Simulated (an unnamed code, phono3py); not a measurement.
## Scattering channels in CdS (Greenockite, P6_3mc), one at a time

The second- and third-order constants of CdS (Greenockite) come from an earlier supercell run; what does phono3py make of them?

Experimental results on record:
- thermal conductivity 16 W/m/K near room temperature (given in “Combining the AFLOW GIBBS and Elastic Libraries to efficiently and robustly screen thermo-mechanical properties of solids”, 2017, arXiv:1611.05714)

Method: DFT LDA, scalar-relativistic, plane waves, PAW, in the first sound run; inputs show where later runs differ, in the unnamed code and phono3py 4.10.0.

The database entry behind the starting cell differs from other determinations of this structure, so it need not match the best structure at room temperature.

**1. The system as given**

Symmetry: P6_3mc, No. 186, hexagonal system. Conventional cell: a = 4.074 Å, b = 4.074 Å, c = 6.638 Å, α = 90.00°, β = 90.00°, γ = 120.00°. Nearest to Cd lie 4 S at 2.49 to 2.50 Å. Nearest to S lie 4 Cd at 2.49 to 2.50 Å. Farther neighbours, and contacts between anions beyond the nearest, are not listed.

Structure file:

```cif
data_structure
_symmetry_space_group_name_H-M 'P6_3mc'
_symmetry_Int_Tables_number 186
_cell_length_a 4.0735
_cell_length_b 4.0735
_cell_length_c 6.6383
_cell_angle_alpha 90.000
_cell_angle_beta 90.000
_cell_angle_gamma 120.000
_cell_volume 95.40
loop_
_atom_site_label
_atom_site_type_symbol
_atom_site_symmetry_multiplicity
_atom_site_Wyckoff_symbol
_atom_site_fract_x
_atom_site_fract_y
_atom_site_fract_z
_atom_site_occupancy
Cd1 Cd 2 b 0.33333 0.66667 0.99946 1
S1 S 2 b 0.33333 0.66667 0.37554 1
```

**2. Where the constants come from**

Contents of input.yaml:

```yaml
crystal:
  lattice:
    - [4.0735341913, 0.0, 0.0]
    - [-2.0367670957, 3.5277840929, 0.0]
    - [0.0, 0.0, 6.6382535336]
  atoms:
    - { symbol: Cd, position: [0.3333333333, 0.6666666667, -0.0005357139] }
    - { symbol: Cd, position: [0.6666666667, 0.3333333333, 0.4994642861] }
    - { symbol: S, position: [0.3333333333, 0.6666666667, 0.3755357139] }
    - { symbol: S, position: [0.6666666667, 0.3333333333, 0.8755357139] }
kpoints:
  mp_grid: { grid: [6, 6, 4] }
hamiltonian:
  xc: lda
scf:
  occupations: { method: fixed }
output:
  eigenvalues: true
phonons:
  method: fd
  dielectric: true
  supercell: [3, 3, 2]
  temperatures: { t_max: 1000, t_step: 50 }
  qpath:
    path:
      - [[0.0, 0.0, 0.0], [0.5, 0.0, 0.0], [0.33333333, 0.33333333, 0.0], [0.0, 0.0, 0.0], [0.0, 0.0, 0.5], [0.5, 0.0, 0.5], [0.33333333, 0.33333333, 0.5], [0.0, 0.0, 0.5]]
      - [[0.5, 0.0, 0.5], [0.5, 0.0, 0.0]]
      - [[0.33333333, 0.33333333, 0.0], [0.33333333, 0.33333333, 0.5]]
    npoints: 10
  third_order: { supercell: [3, 3, 2], pair_cutoff: 4.928 }
  lattice_thermal_conductivity:
    qmesh: [15, 15, 7]
    temperatures: [100.0, 150.0, 200.0, 300.0, 400.0, 500.0, 600.0, 800.0]
    isotope_mass_variance:
      - { species: Cd, variance: 0.0002716 }
      - { species: S, variance: 0.0001651 }
```

Started as:

```console
> dft run input.yaml --threads 18 --pin off --max-ram 92160MiB --backend cuda --events-out ev --progress --plain --runs-dir out
```

Elapsed: 5.8 min, on 1 × NVIDIA GB200 with 18 threads of Arm Neoverse V2, shared host; peak memory 6.3 GiB; 56 min of CPU time.

Numbers from this step:

| Quantity | Value |
| --- | --- |
| highest frequency | 309.2 cm⁻¹ |
| κ at 300 K (relaxation time) | 15.45 W/m/K |
| κ at 300 K (full solution) | 17.48 W/m/K |
| dipole term | run |
| third-order blocks | 1444 |

**3. Relaxation-time solution**

The base run: each mode relaxes on its own with natural isotopes, and rates are split into normal and umklapp parts.

This step: DFT LDA, scalar-relativistic, plane waves, PAW; phono3py on the unnamed code's force constants (phono3py 4.10.0).

Contents of phono3py.yaml:

```yaml
phono3py:
  version: "4.10.0"
  frequency_unit_conversion_factor: 15.633302
  symmetry_tolerance: 1.00000e-05

physical_unit:
  atomic_mass: "AMU"
  length: "angstrom"

space_group:
  type: "P6_3mc"
  number: 186
  Hall_symbol: "P 6c -2c"

primitive_matrix:
- [  1.000000000000000,  0.000000000000000,  0.000000000000000 ]
- [  0.000000000000000,  1.000000000000000,  0.000000000000000 ]
- [  0.000000000000000,  0.000000000000000,  1.000000000000000 ]

supercell_matrix:
- [   3,   0,   0 ]
- [   0,   3,   0 ]
- [   0,   0,   2 ]

# [primitive_cell block left out]
unit_cell:
  lattice:
  - [     4.073534191328695,     0.000000000028867,     0.000000000000000 ] # a
  - [    -2.036767095689348,     3.527784092860716,     0.000000000000000 ] # b
  - [     0.000000000000000,     0.000000000000000,     6.638253533600000 ] # c
  points:
  - symbol: Cd # 1
    coordinates: [  0.333333333333333,  0.666666666666667, -0.000535713900000 ]
    mass: 112.414000
    reduced_to: 1
  - symbol: Cd # 2
    coordinates: [  0.666666666666667,  0.333333333333333,  0.499464286100000 ]
    mass: 112.414000
    reduced_to: 2
  - symbol: S # 3
    coordinates: [  0.333333333333333,  0.666666666666667,  0.375535713900000 ]
    mass: 32.060000
    reduced_to: 3
  - symbol: S # 4
    coordinates: [  0.666666666666667,  0.333333333333333,  0.875535713900000 ]
    mass: 32.060000
    reduced_to: 4

# [supercell block left out]
phonon_supercell_matrix:
- [   3,   0,   0 ]
- [   0,   3,   0 ]
- [   0,   0,   2 ]

# [phonon_primitive_cell block left out]
# [phonon_supercell block left out]
nac:
  born_effective_charge:
  - # 1 (Cd)
    - [  2.063297721411953,  0.000000000000000,  0.000000000000000 ]
    - [  0.000000000000000,  2.063297721411953,  0.000000000000000 ]
    - [  0.000000000000000,  0.000000000000000,  2.162156918734075 ]
  - # 2 (Cd)
    - [  2.063297721411953,  0.000000000000000,  0.000000000000000 ]
    - [  0.000000000000000,  2.063297721411953,  0.000000000000000 ]
    - [  0.000000000000000,  0.000000000000000,  2.162156918734075 ]
  - # 3 (S)
    - [ -2.063297721411953,  0.000000000000000,  0.000000000000000 ]
    - [  0.000000000000000, -2.063297721411953,  0.000000000000000 ]
    - [  0.000000000000000,  0.000000000000000, -2.162156918734075 ]
  - # 4 (S)
    - [ -2.063297721411952,  0.000000000000000,  0.000000000000000 ]
    - [  0.000000000000000, -2.063297721411953,  0.000000000000000 ]
    - [  0.000000000000000,  0.000000000000000, -2.162156918734075 ]
  dielectric_constant:
    - [  6.408475421511072,  0.000000000000000,  0.000000000000000 ]
    - [  0.000000000000000,  6.408475421511071,  0.000000000000000 ]
    - [  0.000000000000000,  0.000000000000000,  6.515852874216041 ]
  unit_conversion_factor: 14.399645
```

Started as:

```console
> phono3py phono3py.yaml --mesh 15 15 7 --br --isotope --nu --ts 100 150 200 300 400 500 600 800
```

Standard output:

```text
Rust backend (phonors) using rayon (8 threads).
Running in phono3py.load mode.
Spglib version 2.8.0
----------------------------- General settings -----------------------------
Run mode: conductivity-RTA
HDF5 data compression filter: gzip
Crystal structure was read from "phono3py.yaml".
Supercell (dim): [3 3 2]
Phonon supercell (dim-fc2): [3 3 2]
Primitive matrix:
  [1. 0. 0.]
  [0. 1. 0.]
  [0. 0. 1.]
Spacegroup: P6_3mc (186)
Use -v option to watch primitive cell, unit cell, and supercell structures.
NAC parameters were read from "phono3py.yaml".
fc3 was read from "fc3.hdf5".
fc2 was read from "fc2.hdf5".
----------------------------- Force constants ------------------------------
Max drift of fc3: 0.00040000 (xxz) 0.00040000 (xxz) 0.00040000 (xzx)
Max drift of fc2: -0.00050000 (zy) -0.00050000 (zy)
--------------------------- Calculation settings ---------------------------
Non-analytical term correction (NAC): True
NAC unit conversion factor:  14.39964
BZ integration: Tetrahedron-method
Temperature:  100.0  150.0  200.0  300.0  400.0 ... 800.0
Cutoff frequency: 0.01
Mesh sampling: [ 15 15 7 ]
Generating grid system ... [ 15 15 7 ]
fc3-r2q-transformation over three atoms: True
--------------------------- Phonon calculations ----------------------------
Use NAC by Gonze et al. (no real space sum in current implementation)
  PRB 50, 13035(R) (1994), PRB 55, 10355 (1997)
  G-cutoff distance: 0.91, Number of G-points: 313, Lambda: 0.24
Running harmonic phonon calculations...
-------------------- Lattice thermal conductivity (RTA) --------------------
Running heat capacity calculations...
Running velocity calculations...
Running isotope scattering calculations with tetrahedron method...
======================= Grid point 0 (1/108) =======================
q-point: ( 0.00  0.00  0.00)
Boundary mean free path (millimeter): 1000.000
Mass variance parameters: 2.72e-04 2.72e-04 1.65e-04 1.65e-04
Number of triplets: 108
Frequency     group velocity (x, y, z)     |gv|
  -0.023   (   0.000    0.000    0.000)    0.000
  -0.023   (   0.000    0.000    0.000)    0.000
  -0.000   (   0.000    0.000    0.000)    0.000
   1.259   (   0.000    0.000    0.000)    0.000
   1.259   (   0.000    0.000   -0.000)    0.000
   4.106   (   0.000   -0.000   -0.000)    0.000
   7.218   (   0.000    0.000    0.000)    0.000
   7.428   (   0.000    0.000   -0.000)    0.000
   7.428   (   0.000    0.000   -0.000)    0.000
   7.819   (   0.000    0.000   -0.000)    0.000
   7.819   (   0.000   -0.000   -0.000)    0.000
   9.202   (   0.000    0.000    0.000)    0.000
======================= Grid point 1 (2/108) =======================
q-point: ( 0.07  0.00  0.00)
Boundary mean free path (millimeter): 1000.000
Mass variance parameters: 2.72e-04 2.72e-04 1.65e-04 1.65e-04
Number of triplets: 256
Frequency     group velocity (x, y, z)     |gv|
   0.256   (  11.776    6.799    0.000)   13.597
   0.290   (  18.119   10.461    0.000)   20.923
   0.783   (  33.812   19.521    0.000)   39.043
   1.259   (   0.178    0.103    0.000)    0.206
[...]
[105 grid points left out]
======================= Grid point 805 (108/108) =======================
q-point: ( 0.33  0.33  0.43)
Boundary mean free path (millimeter): 1000.000
Mass variance parameters: 2.72e-04 2.72e-04 1.65e-04 1.65e-04
Number of triplets: 165
Frequency     group velocity (x, y, z)     |gv|
[...]
4.235   (  -0.533   -0.923    2.118)    2.371
   4.235   (   0.533    0.924    2.118)    2.372
   8.147   (  -0.420   -0.727   -1.301)    1.548
   8.147   (   0.420    0.727   -1.301)    1.548
   8.735   (  -0.409   -0.709   -0.009)    0.819
   8.735   (   0.410    0.710   -0.008)    0.819
   8.916   (  -0.000   -0.000    6.476)    6.476
   9.053   (  -0.000   -0.000   -6.016)    6.016
=================== End of collection of collisions ===================
----------- Thermal conductivity (W/m-k) with tetrahedron method -----------
#  T(K)        xx         yy         zz         yz         xz         xy
  100.0      45.960     45.960     50.751     -0.000     -0.000      0.000
  150.0      30.052     30.052     32.068     -0.000     -0.000      0.000
  200.0      22.500     22.500     23.609     -0.000     -0.000      0.000
  300.0      15.182     15.182     15.681     -0.000     -0.000      0.000
  400.0      11.538     11.538     11.829     -0.000     -0.000      0.000
  500.0       9.330      9.330      9.523     -0.000     -0.000      0.000
  600.0       7.840      7.840      7.980     -0.000     -0.000      0.000
  800.0       5.951      5.951      6.036     -0.000     -0.000      0.000

Thermal conductivity related properties were written into
"kappa-m15157.hdf5".
Summary of calculation was written in "phono3py.yaml".
```

Wall time 14 s (8 threads of Arm Neoverse V1, shared host); peak memory 0.09 GiB; 100 s of CPU time.

Read from the output:

```yaml
kappa_at_300_k: 15.35 W/m/K
kappa_xx_yy_zz_at_300_k: 15.18, 15.18, 15.68 W/m/K
normal_share_of_three_phonon_scattering_at_300_k: 0.588
```

W/m/K. Kappa, by row:

```
T (K)     xx     yy     zz  yz  xz  xy
  100  45.96  45.96  50.75   0   0   0
  150  30.05  30.05  32.07   0   0   0
  200   22.5   22.5  23.61   0   0   0
  300  15.18  15.18  15.68   0   0   0
  400  11.54  11.54  11.83   0   0   0
  500   9.33   9.33  9.523   0   0   0
  600   7.84   7.84   7.98   0   0   0
  800  5.951  5.951  6.036   0   0   0
```

Lattice thermal conductivity against temperature:

```
temperature (K)  xx (W/m/K)  zz (W/m/K)
            100        46.0        50.8
            150        30.1        32.1
            200        22.5        23.6
            300        15.2        15.7
            400        11.5        11.8
            500        9.33        9.52
            600        7.84        7.98
            800        5.95        6.04
```

Mean scattering rate at 300 K against frequency:

```
frequency (THz)  normal (1/ps)  umklapp (1/ps)
           0.19         0.0042          1.5e-4
           0.58        0.00773         0.00119
           0.97        0.00922         0.00331
           1.35         0.0112         0.00865
           1.74         0.0107          0.0126
           2.13         0.0173          0.0198
           2.51          0.104          0.0472
           2.90          0.134           0.132
           3.29          0.123           0.157
           3.67          0.098           0.109
           4.06         0.0606          0.0584
           4.45         0.0363          0.0501
           4.83              -               -
           5.22              -               -
           5.61              -               -
           5.99              -               -
           6.38              -               -
           6.77              -               -
           7.15          0.682          0.0673
           7.54           0.46           0.182
           7.93          0.168          0.0862
           8.31         0.0609          0.0445
           8.70         0.0637          0.0199
           9.09          0.225          0.0961
```

The base value at 300 K is 15.3 W/(m K).

The lattice thermal conductivity is 15.2 W/m/K at 300 K (xx), going as T^-1.0 above 200 K; 15.7 W/m/K at 300 K (zz), going as T^-1.0 above 200 K.

**4. Two programs, one set of constants**

This step: DFT LDA, scalar-relativistic, plane waves, PAW (unnamed code).

The unnamed code's figure includes its coherence part. Comparison, by row:

```
T (K)  unnamed RTA (W/m/K)  phono3py RTA (W/m/K)  difference (%)
  100               47.81                 47.56           -0.54
  150               30.88                 30.72           -0.52
  200                  23                 22.87           -0.55
  300               15.45                 15.35           -0.67
  400               11.73                 11.64            -0.8
  500               9.482                 9.394           -0.92
  600               7.972                 7.887           -1.07
  800               6.063                 5.979           -1.37
```

**5. Without isotopes, third order supercell 3×3×2, supercell 3×3×2**

Leaving out the isotope term shows how much the natural mass disorder scatters.

This step: DFT LDA, scalar-relativistic, plane waves, PAW; phono3py on the unnamed code's force constants (phono3py 4.10.0).

phono3py.yaml is that of step 3.

Started as:

```console
> phono3py phono3py.yaml --mesh 15 15 7 --br --ts 100 150 200 300 400 500 600 800
```

Standard output:

```text
[banner, memory and clock lines left out]
Rust backend (phonors) using rayon (8 threads).
Running in phono3py.load mode.
Spglib version 2.8.0
----------------------------- General settings -----------------------------
Run mode: conductivity-RTA
HDF5 data compression filter: gzip
Crystal structure was read from "phono3py.yaml".
Supercell (dim): [3 3 2]
Phonon supercell (dim-fc2): [3 3 2]
Primitive matrix:
  [1. 0. 0.]
  [0. 1. 0.]
  [0. 0. 1.]
Spacegroup: P6_3mc (186)
Use -v option to watch primitive cell, unit cell, and supercell structures.
NAC parameters were read from "phono3py.yaml".
fc3 was read from "fc3.hdf5".
fc2 was read from "fc2.hdf5".
----------------------------- Force constants ------------------------------
Max drift of fc3: 0.00040000 (xxz) 0.00040000 (xxz) 0.00040000 (xzx)
Max drift of fc2: -0.00050000 (zy) -0.00050000 (zy)
--------------------------- Calculation settings ---------------------------
Non-analytical term correction (NAC): True
NAC unit conversion factor:  14.39964
BZ integration: Tetrahedron-method
Temperature:  100.0  150.0  200.0  300.0  400.0 ... 800.0
Cutoff frequency: 0.01
Mesh sampling: [ 15 15 7 ]
Generating grid system ... [ 15 15 7 ]
fc3-r2q-transformation over three atoms: True
--------------------------- Phonon calculations ----------------------------
  PRB 50, 13035(R) (1994), PRB 55, 10355 (1997)
  G-cutoff distance: 0.91, Number of G-points: 313, Lambda: 0.24
Running harmonic phonon calculations...
-------------------- Lattice thermal conductivity (RTA) --------------------
Running heat capacity calculations...
Running velocity calculations...
======================= Grid point 0 (1/108) =======================
q-point: ( 0.00  0.00  0.00)
Boundary mean free path (millimeter): 1000.000
Number of triplets: 108
Frequency     group velocity (x, y, z)     |gv|
  -0.023   (   0.000    0.000    0.000)    0.000
  -0.023   (   0.000    0.000    0.000)    0.000
  -0.000   (   0.000    0.000    0.000)    0.000
   1.259   (   0.000    0.000    0.000)    0.000
   1.259   (   0.000    0.000   -0.000)    0.000
   4.106   (   0.000   -0.000   -0.000)    0.000
   7.218   (   0.000    0.000    0.000)    0.000
   7.428   (   0.000    0.000   -0.000)    0.000
   7.428   (   0.000    0.000   -0.000)    0.000
   7.819   (   0.000    0.000   -0.000)    0.000
   7.819   (   0.000   -0.000   -0.000)    0.000
   9.202   (   0.000    0.000    0.000)    0.000
======================= Grid point 1 (2/108) =======================
q-point: ( 0.07  0.00  0.00)
Boundary mean free path (millimeter): 1000.000
Number of triplets: 256
Frequency     group velocity (x, y, z)     |gv|
   0.256   (  11.776    6.799    0.000)   13.597
   0.290   (  18.119   10.461    0.000)   20.923
   0.783   (  33.812   19.521    0.000)   39.043
   1.259   (   0.178    0.103    0.000)    0.206
[...]
[105 grid points left out]
======================= Grid point 805 (108/108) =======================
q-point: ( 0.33  0.33  0.43)
Boundary mean free path (millimeter): 1000.000
Number of triplets: 165
Frequency     group velocity (x, y, z)     |gv|
[...]
4.235   (  -0.533   -0.923    2.118)    2.371
   4.235   (   0.533    0.924    2.118)    2.372
   8.147   (  -0.420   -0.727   -1.301)    1.548
   8.147   (   0.420    0.727   -1.301)    1.548
   8.735   (  -0.409   -0.709   -0.009)    0.819
   8.735   (   0.410    0.710   -0.008)    0.819
   8.916   (  -0.000   -0.000    6.476)    6.476
   9.053   (  -0.000   -0.000   -6.016)    6.016
=================== End of collection of collisions ===================
----------- Thermal conductivity (W/m-k) with tetrahedron method -----------
#  T(K)        xx         yy         zz         yz         xz         xy
  100.0      61.324     61.324     64.949     -0.000     -0.000      0.000
  150.0      36.960     36.960     38.182     -0.000     -0.000      0.000
  200.0      26.542     26.542     27.106     -0.000     -0.000      0.000
  300.0      17.115     17.115     17.315     -0.000     -0.000      0.000
  400.0      12.683     12.683     12.786     -0.000     -0.000      0.000
  500.0      10.090     10.090     10.154     -0.000     -0.000      0.000
  600.0       8.383      8.383      8.428     -0.000     -0.000      0.000
  800.0       6.268      6.268      6.296     -0.000     -0.000      0.000

Thermal conductivity related properties were written into
"kappa-m15157.hdf5".
Summary of calculation was written in "phono3py.yaml".
```

It took 13 s on 8 threads; peak memory 0.09 GiB.

Read from the output:

```yaml
kappa_at_300_k: 17.18 W/m/K
kappa_xx_yy_zz_at_300_k: 17.12, 17.12, 17.32 W/m/K
```

W/m/K. Kappa, by row:

```
T (K)     xx     yy     zz  yz  xz  xy
  100  61.32  61.32  64.95   0   0   0
  150  36.96  36.96  38.18   0   0   0
  200  26.54  26.54  27.11   0   0   0
  300  17.12  17.12  17.32   0   0   0
  400  12.68  12.68  12.79   0   0   0
  500  10.09  10.09  10.15   0   0   0
  600  8.383  8.383  8.428   0   0   0
  800  6.268  6.268  6.296   0   0   0
```

κ at 300 K goes from 15.3 in the base run to 17.2 W/(m K).

[end of part 1 of 6]

[Long decimals in the printed logs are rounded to 6 places.]

[Logs are printed without paths, hosts, clocks, repeated set-up lines and the standing remarks that a program may print on its own settings, such as how far it seeks lower states.]

[Hosts, paths, dates, database ids (printed as entryN), source tags and the programs' standing remarks are cut or masked in the printed files.]

[Where the starting crystal was built by hand or by swapping elements, it need not be the compound's stable phase.]

[A step with changed settings may run another functional than the one named; its input shows which.]

[Pressures of single members of a volume series are the stress at the run's cutoff; with an incomplete basis they can lie off −dE/dV of the same runs, and they are not shown converged.]
